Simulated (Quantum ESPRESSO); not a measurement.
# Hf (Hafnium): converging a phonon run, part 2 of 8

Aim: how the phonons of Hf (Hafnium) move with one setting, and at what cost.

Quantum ESPRESSO 7.5; DFT LDA, scalar-relativistic, plane waves, PseudoDojo norm-conserving pseudopotentials.

So far. Step 2 (A probe with smearing): No gap opens on this mesh, so smearing is kept; the start stands at -8.6 GPa. Step 4 (Self-consistent run for the response): The cell stands at -0.005 GPa, close enough for phonons. The relaxed cell has a = 3.107, c = 4.922 Å (conventional setting).

## 5. Linear response at Γ

At q = 0 one unit cell holds all displacements; symmetry groups them into irreducible representations that are solved one by one. With smeared occupations no response to a homogeneous field can be asked.

Contents of ph.in:

```
phonons
&inputph
   prefix = 'x'
   outdir = './tmp'
   fildyn = 'g.dyn'
   tr2_ph = 1.0d-18
   alpha_mix(1) = 0.4
   nmix_ph = 8
/
0.000000000000 0.000000000000 0.000000000000
```

The run is started by

```console
> OMP_NUM_THREADS=1 mpirun -n 4 ph.x -nk 4 -in ph.in > ph.out
```

Output:

```text
[banners, grids, parts of the stress and lines that vanish by symmetry left out]
[banner, memory and clock lines left out]
Program PHONON v.7.5

     ./tmp/x.save/

     IMPORTANT: XC functional enforced from input :
     Exchange-correlation= PW
                           (   1   4   0   0   0   0   0)
     Any further DFT definition will be discarded
     Please, verify this is what you really want

     G-vector sticks info

     Reading collected, re-writing distributed wavefunctions in ./tmp/

     Number and degeneracy of irreps per q-point
       N         xq(1)         xq(2)         xq(3)   N irreps
       1   0.000000000   0.000000000   0.000000000       4
        1   2   1   2

     Calculation of q =    0.0000000   0.0000000   0.0000000

     phonons

     bravais-lattice index     =            4
     lattice parameter (alat)  =       5.8722  a.u.
     unit-cell volume          =     277.7592 (a.u.)^3
     number of atoms/cell      =            2
     number of atomic types    =            1
     kinetic-energy cut-off    =      58.0000  Ry
     charge density cut-off    =     232.0000  Ry
     convergence threshold     =      1.0E-18
     beta                      =       0.4000
     number of iterations used =            8
     Exchange-correlation= PW
                           (   1   4   0   0   0   0   0)

     celldm(1)=    5.87218  celldm(2)=    0.00000  celldm(3)=    1.58395
     celldm(4)=    0.00000  celldm(5)=    0.00000  celldm(6)=    0.00000

     crystal axes: (cart. coord. in units of alat)
               a(1) = (  1.0000  0.0000  0.0000 )
               a(2) = ( -0.5000  0.8660  0.0000 )
               a(3) = (  0.0000  0.0000  1.5839 )

     reciprocal axes: (cart. coord. in units 2 pi/alat)
               b(1) = (  1.0000  0.5774 -0.0000 )
               b(2) = (  0.0000  1.1547  0.0000 )
               b(3) = (  0.0000 -0.0000  0.6313 )

     Atoms inside the unit cell:

     Cartesian axes

     site n.  atom      mass           positions (alat units)
        1  Hf    178.4900   tau(    1) = (   -0.00000    0.57735    0.39599  )
        2  Hf    178.4900   tau(    2) = (    0.50000    0.28868    1.18796  )

     Computing dynamical matrix for
                    q = (   0.0000000   0.0000000   0.0000000 )

     25 Sym.Ops. (with q -> -q+G )

     G cutoff =  202.6405  (  16611 G-vectors)     FFT grid: ( 30, 30, 48)

     number of k points=   135  Marzari-Vanderbilt smearing, width (Ry)=  0.0200

     PseudoPot. # 1 for Hf read from file:
     ./pseudo/Hf.upf
     Pseudo is Norm-conserving + core correction, Zval = 12.0
     Using radial grid of 1618 points,  8 beta functions with:
                l(1) =   0
                l(2) =   0
                l(3) =   1
                l(4) =   1
                l(5) =   2
                l(6) =   2
                l(7) =   3
                l(8) =   3

     Mode symmetry, D_6h(6/mmm) point group:

     Atomic displacements:
     There are    4 irreducible representations

     Representation     1      1 modes -  To be done

     Representation     2      2 modes -  To be done

     Representation     3      1 modes -  To be done

     Representation     4      2 modes -  To be done

     Alpha used in Ewald sum =   2.2000

     Representation #   1 mode #   1

     Self-consistent Calculation
      iter #   1   av.it.:   7.3
      thresh= 1.000E-02 alpha_mix =  0.400 |ddv_scf|^2 =  4.587E-04
      iter #   2   av.it.:   8.9
      thresh= 2.142E-03 alpha_mix =  0.400 |ddv_scf|^2 =  1.400E-04
      iter #   3   av.it.:   8.5
      thresh= 1.183E-03 alpha_mix =  0.400 |ddv_scf|^2 =  4.929E-08
      iter #   4   av.it.:  10.1
      thresh= 2.220E-05 alpha_mix =  0.400 |ddv_scf|^2 =  2.546E-09
      iter #   5   av.it.:   9.8
      thresh= 5.046E-06 alpha_mix =  0.400 |ddv_scf|^2 =  2.031E-10
      iter #   6   av.it.:  10.4
      thresh= 1.425E-06 alpha_mix =  0.400 |ddv_scf|^2 =  1.170E-12
      iter #   7   av.it.:  10.0
      thresh= 1.082E-07 alpha_mix =  0.400 |ddv_scf|^2 =  3.448E-14
      iter #   8   av.it.:  10.0
      thresh= 1.857E-08 alpha_mix =  0.400 |ddv_scf|^2 =  1.933E-15
      iter #   9   av.it.:  10.1
      thresh= 4.397E-09 alpha_mix =  0.400 |ddv_scf|^2 =  7.892E-19

     End of self-consistent calculation

     Convergence has been achieved

     Representation #   2 modes #   2   3

     Self-consistent Calculation
      iter #   1   av.it.:   6.5
      thresh= 1.000E-02 alpha_mix =  0.400 |ddv_scf|^2 =  2.161E-06
      iter #   2   av.it.:  10.1
      thresh= 1.470E-04 alpha_mix =  0.400 |ddv_scf|^2 =  2.182E-07
      iter #   3   av.it.:  10.6
      thresh= 4.671E-05 alpha_mix =  0.400 |ddv_scf|^2 =  2.240E-09
      iter #   4   av.it.:  11.4
      thresh= 4.733E-06 alpha_mix =  0.400 |ddv_scf|^2 =  1.037E-11
      iter #   5   av.it.:  10.9
      thresh= 3.221E-07 alpha_mix =  0.400 |ddv_scf|^2 =  2.203E-12
[...]
End of self-consistent calculation

     Convergence has been achieved

     Representation #   3 mode #   4

     Self-consistent Calculation
[...]
End of self-consistent calculation

     Convergence has been achieved

     Representation #   4 modes #   5   6

     Self-consistent Calculation
[...]
iter #   3   av.it.:  10.4
      thresh= 4.373E-05 alpha_mix =  0.400 |ddv_scf|^2 =  2.421E-09
      iter #   4   av.it.:  11.2
      thresh= 4.920E-06 alpha_mix =  0.400 |ddv_scf|^2 =  2.415E-11
      iter #   5   av.it.:  11.5
      thresh= 4.915E-07 alpha_mix =  0.400 |ddv_scf|^2 =  8.494E-13
      iter #   6   av.it.:  11.1
      thresh= 9.216E-08 alpha_mix =  0.400 |ddv_scf|^2 =  1.512E-13
      iter #   7   av.it.:  11.1
      thresh= 3.889E-08 alpha_mix =  0.400 |ddv_scf|^2 =  7.268E-16
      iter #   8   av.it.:  11.5
      thresh= 2.696E-09 alpha_mix =  0.400 |ddv_scf|^2 =  1.576E-17
      iter #   9   av.it.:  11.4
      thresh= 3.970E-10 alpha_mix =  0.400 |ddv_scf|^2 =  6.236E-19

     End of self-consistent calculation

     Convergence has been achieved

     Number of q in the star =    1
     List of q in the star:
          1   0.000000000   0.000000000   0.000000000

     Diagonalizing the dynamical matrix

     q = (    0.000000000   0.000000000   0.000000000 )

 **************************************************************************
     freq (    1) =       0.008151 [THz] =       0.271874 [cm-1]
     freq (    2) =       0.018392 [THz] =       0.613494 [cm-1]
     freq (    3) =       0.018392 [THz] =       0.613494 [cm-1]
     freq (    4) =       2.162245 [THz] =      72.124715 [cm-1]
     freq (    5) =       2.162245 [THz] =      72.124715 [cm-1]
     freq (    6) =       3.414089 [THz] =     113.881738 [cm-1]
 **************************************************************************

     Mode symmetry, D_6h(6/mmm) point group:

     freq (   1-   1) =          0.3  [cm-1]   --> A_2u            I
     freq (   2-   3) =          0.6  [cm-1]   --> E_1u            I
     freq (   4-   5) =         72.1  [cm-1]   --> E_2g            R
     freq (   6-   6) =        113.9  [cm-1]   --> B_1g
```

Run time: 3.7 min. Hardware: 4 MPI ranks of Arm Neoverse V2, shared host; 15 min of CPU time.

Numbers from this step:

| Property | Result |
| --- | --- |
| largest acoustic frequency at the zone centre before the sum rule | 0.61 cm⁻¹ |
| highest optical zone-centre mode (no LO-TO term) | 113.9 cm⁻¹ |
| lowest optical zone-centre mode | 72.12 cm⁻¹ |

The acoustic modes at Γ come out as far as 0.6 cm⁻¹ from zero, where they should vanish, a small numerical error.

## 6. Modes with the sum rule

A rigid shift of the crystal must cost nothing, but grids and finite bases break this; the acoustic sum rule is imposed before the matrix is diagonalised again.

Contents of dynmat.in:

```
&input
   fildyn = 'g.dyn'
   asr = 'crystal'
   fileig = 'dynmat.eig'
/
```

The run is started by

```console
> dynmat.x -in dynmat.in > dynmat.out
```

Output:

```text
[banner, memory and clock lines left out]
Program DYNMAT v.7.5

     Reading Dynamical Matrix from file g.dyn
     ...Force constants read
     ...epsilon and Z* not read (not found on file)
     Acoustic Sum Rule: || Z*(ASR) - Z*(orig)|| =    0.000000E+00
     Acoustic Sum Rule: ||dyn(ASR) - dyn(orig)||=    7.253468E-06
     A direction for q was not specified:TO-LO splitting will be absent

     Polarizability (A^3 units)
     multiply by 1.000000 for Clausius-Mossotti correction
         0.000000    0.000000    0.000000
         0.000000    0.000000    0.000000
         0.000000    0.000000    0.000000

     IR activities are in (D/A)^2/amu units

# mode   [cm-1]    [THz]      IR
    1     -0.00   -0.0000    0.0000
    2      0.00    0.0000    0.0000
    3      0.00    0.0000    0.0000
    4     72.12    2.1622    0.0000
    5     72.12    2.1622    0.0000
    6    113.88    3.4141    0.0000
```

It took 0.47 s on 1 thread.

Unit eigenvectors of the mass-weighted matrix after the sum rule; no LO-TO term. Modes at Γ:

| mode | frequency (cm⁻¹) | symmetry |
| --- | --- | --- |
| 1 | 0.0 | acoustic |
| 2 | 0.0 | acoustic |
| 3 | 0.0 | acoustic |
| 4 | 72.1 | E2g |
| 5 | 72.1 | E2g |
| 6 | 113.9 | B1g |

Displacements in mode 4 (72.1 cm⁻¹), the largest set to 1:
```
Hf1  0.72  1.00  0.00
Hf2 -0.72 -1.00  0.00
```

Displacements in mode 6 (113.9 cm⁻¹), the largest set to 1:
```
Hf1  0.00  0.00  1.00
Hf2  0.00  0.00 -1.00
```

The rule moves no optical mode by more than 0.1 cm⁻¹.

## 7. Self-consistent run for the response, cutoff 20 Ry

Energy, stress and frequencies converge at unlike rates, so the cutoff is scanned on the frequencies themselves.

Contents of scf.in:

```
&control
   calculation = 'scf'
   prefix = 'x'
   outdir = './tmp'
   pseudo_dir = './pseudo'
   tprnfor = .true.
   tstress = .true.
/
&system
   ibrav = 4
   celldm(1) = 5.87217501
   celldm(3) = 1.58394751
   nat = 2
   ntyp = 1
   ecutwfc = 20.0
   occupations = 'smearing'
   smearing = 'mv'
   degauss = 0.02
/
&electrons
   conv_thr = 1.0d-12
   mixing_beta = 0.7
   electron_maxstep = 100
/
ATOMIC_SPECIES
 Hf    178.4900  Hf.upf
ATOMIC_POSITIONS crystal
 Hf     0.333333333   0.666666667   0.250000000
 Hf     0.666666667   0.333333333   0.750000000
K_POINTS automatic
 15 15 8 0 0 0
```

The run is started by

```console
> OMP_NUM_THREADS=1 mpirun -n 4 pw.x -nk 4 -in scf.in > scf.out
```

Output:

```text
[banners, grids, parts of the stress and lines that vanish by symmetry left out]
[banner, memory and clock lines left out]
Program PWSCF v.7.5

[...]
kinetic-energy cutoff     =      20.0000  Ry
     charge density cutoff     =      80.0000  Ry
     scf convergence threshold =      1.0E-12
[...]
Exchange-correlation= SLA  PW   NOGX NOGC
                           (   1   4   0   0   0   0   0)
[...]
24 Sym. Ops., with inversion, found (12 have fractional translation)
[...]
number of k points=   135  Marzari-Vanderbilt smearing, width (Ry)=  0.0200
[...]
End of self-consistent calculation
[...]
the Fermi energy is    15.7347 ev
!    total energy              =    -225.15250387 Ry
[...]
convergence has been achieved in   8 iterations
[...]
atom    1 type  1   force =     0.00000000   -0.00000000    0.00000000
     atom    2 type  1   force =     0.00000000    0.00000000    0.00000000
     Total force =     0.000000     Total SCF correction =     0.000000
[...]
total   stress  (Ry/bohr**3)                   (kbar)     P=     -552.54
[...]
XML data file, charge density, pseudopotentials, collected wavefunctions
```

Elapsed: 4 s, on 4 MPI ranks; 15 s of CPU time.

## 8. Zone-centre response, cutoff 20 Ry

It starts from a fresh copy of the ground state of step 7.

ph.in: that of step 5 with these lines changed.

```diff
@@ -4,3 +4,3 @@
    outdir = './tmp'
-   fildyn = 'g.dyn'
+   fildyn = 's.dyn'
    tr2_ph = 1.0d-18
```

The run is started by

```console
> OMP_NUM_THREADS=1 mpirun -n 4 ph.x -nk 4 -in ph.in > ph.out
```

Output:

```text
[banners, grids, parts of the stress and lines that vanish by symmetry left out]
[banner, memory and clock lines left out]
Program PHONON v.7.5

[...]
Exchange-correlation= PW
                           (   1   4   0   0   0   0   0)
[...]
kinetic-energy cut-off    =      20.0000  Ry
     charge density cut-off    =      80.0000  Ry
     convergence threshold     =      1.0E-18
[...]
Exchange-correlation= PW
                           (   1   4   0   0   0   0   0)
[...]
q = (   0.0000000   0.0000000   0.0000000 )
     25 Sym.Ops. (with q -> -q+G )
     G cutoff =   69.8760  (   3417 G-vectors)     FFT grid: ( 18, 18, 30)
     number of k points=   135  Marzari-Vanderbilt smearing, width (Ry)=  0.0200
[...]
Mode symmetry, D_6h(6/mmm) point group:
[...]
Representation #   1 mode #   1
[...]
End of self-consistent calculation
     Convergence has been achieved
     Representation #   2 modes #   2   3
[...]
End of self-consistent calculation
     Convergence has been achieved
     Representation #   3 mode #   4
[...]
End of self-consistent calculation
     Convergence has been achieved
     Representation #   4 modes #   5   6
[...]
End of self-consistent calculation
     Convergence has been achieved
[...]
q = (    0.000000000   0.000000000   0.000000000 )
[...]
freq (    1) =       0.001710 [THz] =       0.057045 [cm-1]
     freq (    2) =       0.001710 [THz] =       0.057045 [cm-1]
     freq (    3) =       0.012061 [THz] =       0.402318 [cm-1]
     freq (    4) =       2.148249 [THz] =      71.657881 [cm-1]
     freq (    5) =       2.148249 [THz] =      71.657881 [cm-1]
     freq (    6) =       3.678580 [THz] =     122.704227 [cm-1]
[...]
Mode symmetry, D_6h(6/mmm) point group:
     freq (   1-   2) =          0.1  [cm-1]   --> E_1u            I
     freq (   3-   3) =          0.4  [cm-1]   --> A_2u            I
     freq (   4-   5) =         71.7  [cm-1]   --> E_2g            R
     freq (   6-   6) =        122.7  [cm-1]   --> B_1g
```

Wall time 53 s (4 MPI ranks); 3.5 min of CPU time.

## 9. Self-consistent run for the response, cutoff 29 Ry

scf.in: that of step 7 with these lines changed.

```diff
@@ -14,3 +14,3 @@
    ntyp = 1
-   ecutwfc = 20.0
+   ecutwfc = 29.0
    occupations = 'smearing'
```

The run is started by

```console
> OMP_NUM_THREADS=1 mpirun -n 4 pw.x -nk 4 -in scf.in > scf.out
```

Output:

```text
[banners, grids, parts of the stress and lines that vanish by symmetry left out]
[banner, memory and clock lines left out]
Program PWSCF v.7.5

[...]
kinetic-energy cutoff     =      29.0000  Ry
     charge density cutoff     =     116.0000  Ry
     scf convergence threshold =      1.0E-12
[...]
Exchange-correlation= SLA  PW   NOGX NOGC
                           (   1   4   0   0   0   0   0)
[...]
24 Sym. Ops., with inversion, found (12 have fractional translation)
[...]
number of k points=   135  Marzari-Vanderbilt smearing, width (Ry)=  0.0200
[...]
End of self-consistent calculation
[...]
the Fermi energy is    15.6933 ev
!    total energy              =    -225.61013707 Ry
[...]
convergence has been achieved in   8 iterations
[...]
atom    1 type  1   force =     0.00000000   -0.00000000    0.00000000
     atom    2 type  1   force =    -0.00000000   -0.00000000    0.00000000
     Total force =     0.000000     Total SCF correction =     0.000000
[...]
total   stress  (Ry/bohr**3)                   (kbar)     P=     -302.84
[...]
XML data file, charge density, pseudopotentials, collected wavefunctions
```

Wall time 6.2 s (4 MPI ranks).

## 10. Linear response at Γ, cutoff 29 Ry

It starts from a fresh copy of the ground state of step 9.

ph.in is that of step 8.

The run is started by

```console
> OMP_NUM_THREADS=1 mpirun -n 4 ph.x -nk 4 -in ph.in > ph.out
```

Output:

```text
[banners, grids, parts of the stress and lines that vanish by symmetry left out]
[banner, memory and clock lines left out]
Program PHONON v.7.5

[...]
Exchange-correlation= PW
                           (   1   4   0   0   0   0   0)
[...]
kinetic-energy cut-off    =      29.0000  Ry
     charge density cut-off    =     116.0000  Ry
     convergence threshold     =      1.0E-18
[...]
Exchange-correlation= PW
                           (   1   4   0   0   0   0   0)
[...]
q = (   0.0000000   0.0000000   0.0000000 )
     25 Sym.Ops. (with q -> -q+G )
     G cutoff =  101.3202  (   5821 G-vectors)     FFT grid: ( 24, 24, 32)
     number of k points=   135  Marzari-Vanderbilt smearing, width (Ry)=  0.0200
[...]
Mode symmetry, D_6h(6/mmm) point group:
[...]
Representation #   1 mode #   1
[...]
End of self-consistent calculation
     Convergence has been achieved
     Representation #   2 modes #   2   3
[...]
End of self-consistent calculation
     Convergence has been achieved
     Representation #   3 mode #   4
[...]
End of self-consistent calculation
     Convergence has been achieved
     Representation #   4 modes #   5   6
[...]
End of self-consistent calculation
     Convergence has been achieved
[...]
q = (    0.000000000   0.000000000   0.000000000 )
[...]
freq (    1) =      -0.008802 [THz] =      -0.293602 [cm-1]
     freq (    2) =      -0.008802 [THz] =      -0.293602 [cm-1]
     freq (    3) =      -0.003775 [THz] =      -0.125909 [cm-1]
     freq (    4) =       2.129063 [THz] =      71.017898 [cm-1]
     freq (    5) =       2.129063 [THz] =      71.017898 [cm-1]
     freq (    6) =       3.481057 [THz] =     116.115575 [cm-1]
[...]
Mode symmetry, D_6h(6/mmm) point group:
     freq (   1-   2) =         -0.3  [cm-1]   --> E_1u            I
     freq (   3-   3) =         -0.1  [cm-1]   --> A_2u            I
     freq (   4-   5) =         71.0  [cm-1]   --> E_2g            R
     freq (   6-   6) =        116.1  [cm-1]   --> B_1g
```

Wall time 87 s (4 MPI ranks); 5.8 min of CPU time.

## 11. Self-consistent run for the response, cutoff 38 Ry

scf.in: that of step 9 with these lines changed.

```diff
@@ -14,3 +14,3 @@
    ntyp = 1
-   ecutwfc = 29.0
+   ecutwfc = 38.0
    occupations = 'smearing'
```

The run is started by

```console
> OMP_NUM_THREADS=1 mpirun -n 4 pw.x -nk 4 -in scf.in > scf.out
```

Output:

```text
[banners, grids, parts of the stress and lines that vanish by symmetry left out]
[banner, memory and clock lines left out]
Program PWSCF v.7.5

[...]
kinetic-energy cutoff     =      38.0000  Ry
     charge density cutoff     =     152.0000  Ry
     scf convergence threshold =      1.0E-12
[...]
Exchange-correlation= SLA  PW   NOGX NOGC
                           (   1   4   0   0   0   0   0)
[...]
24 Sym. Ops., with inversion, found (12 have fractional translation)
[...]
number of k points=   135  Marzari-Vanderbilt smearing, width (Ry)=  0.0200
[...]
End of self-consistent calculation
[...]
the Fermi energy is    15.6919 ev
!    total energy              =    -225.75901742 Ry
[...]
convergence has been achieved in   8 iterations
[...]
atom    1 type  1   force =     0.00000000    0.00000000    0.00000000
     atom    2 type  1   force =     0.00000000    0.00000000    0.00000000
     Total force =     0.000000     Total SCF correction =     0.000000
[...]
total   stress  (Ry/bohr**3)                   (kbar)     P=      -94.47
[...]
XML data file, charge density, pseudopotentials, collected wavefunctions
```

Run time: 8.9 s. Hardware: 4 MPI ranks; 35 s of CPU time.

## 12. Zone-centre response, cutoff 38 Ry

It starts from a fresh copy of the ground state of step 11.

ph.in is that of step 10.

The run is started by

```console
> OMP_NUM_THREADS=1 mpirun -n 4 ph.x -nk 4 -in ph.in > ph.out
```

Output:

```text
[banners, grids, parts of the stress and lines that vanish by symmetry left out]
[banner, memory and clock lines left out]
Program PHONON v.7.5

[...]
Exchange-correlation= PW
                           (   1   4   0   0   0   0   0)
[...]
kinetic-energy cut-off    =      38.0000  Ry
     charge density cut-off    =     152.0000  Ry
     convergence threshold     =      1.0E-18
[...]
Exchange-correlation= PW
                           (   1   4   0   0   0   0   0)
[...]
q = (   0.0000000   0.0000000   0.0000000 )
     25 Sym.Ops. (with q -> -q+G )
     G cutoff =  132.7645  (   8845 G-vectors)     FFT grid: ( 24, 24, 40)
     number of k points=   135  Marzari-Vanderbilt smearing, width (Ry)=  0.0200
[...]
Mode symmetry, D_6h(6/mmm) point group:
[...]
Representation #   1 mode #   1
[...]
End of self-consistent calculation
     Convergence has been achieved
     Representation #   2 modes #   2   3
[...]
End of self-consistent calculation
     Convergence has been achieved
     Representation #   3 mode #   4
[...]
End of self-consistent calculation
     Convergence has been achieved
     Representation #   4 modes #   5   6
[...]
End of self-consistent calculation
     Convergence has been achieved
[...]
q = (    0.000000000   0.000000000   0.000000000 )
[...]
freq (    1) =      -0.006484 [THz] =      -0.216271 [cm-1]
     freq (    2) =      -0.006484 [THz] =      -0.216271 [cm-1]
     freq (    3) =       0.006525 [THz] =       0.217639 [cm-1]
     freq (    4) =       2.161259 [THz] =      72.091833 [cm-1]
     freq (    5) =       2.161259 [THz] =      72.091833 [cm-1]
     freq (    6) =       3.452400 [THz] =     115.159666 [cm-1]
[...]
Mode symmetry, D_6h(6/mmm) point group:
     freq (   1-   2) =         -0.2  [cm-1]   --> E_1u            I
     freq (   3-   3) =          0.2  [cm-1]   --> A_2u            I
     freq (   4-   5) =         72.1  [cm-1]   --> E_2g            R
     freq (   6-   6) =        115.2  [cm-1]   --> B_1g
```

It took 2.1 min on 4 MPI ranks.

(Part 2 of 8 ends here.)

[Host names and launcher messages were left out of these logs when they were recorded.]

[Logs are printed without paths, hosts, clocks, repeated set-up lines and the standing remarks that a program may print on its own settings, such as how far it seeks lower states.]

[Hosts, paths, dates, database ids (printed as entryN), source tags and the programs' standing remarks are cut or masked in the printed files.]
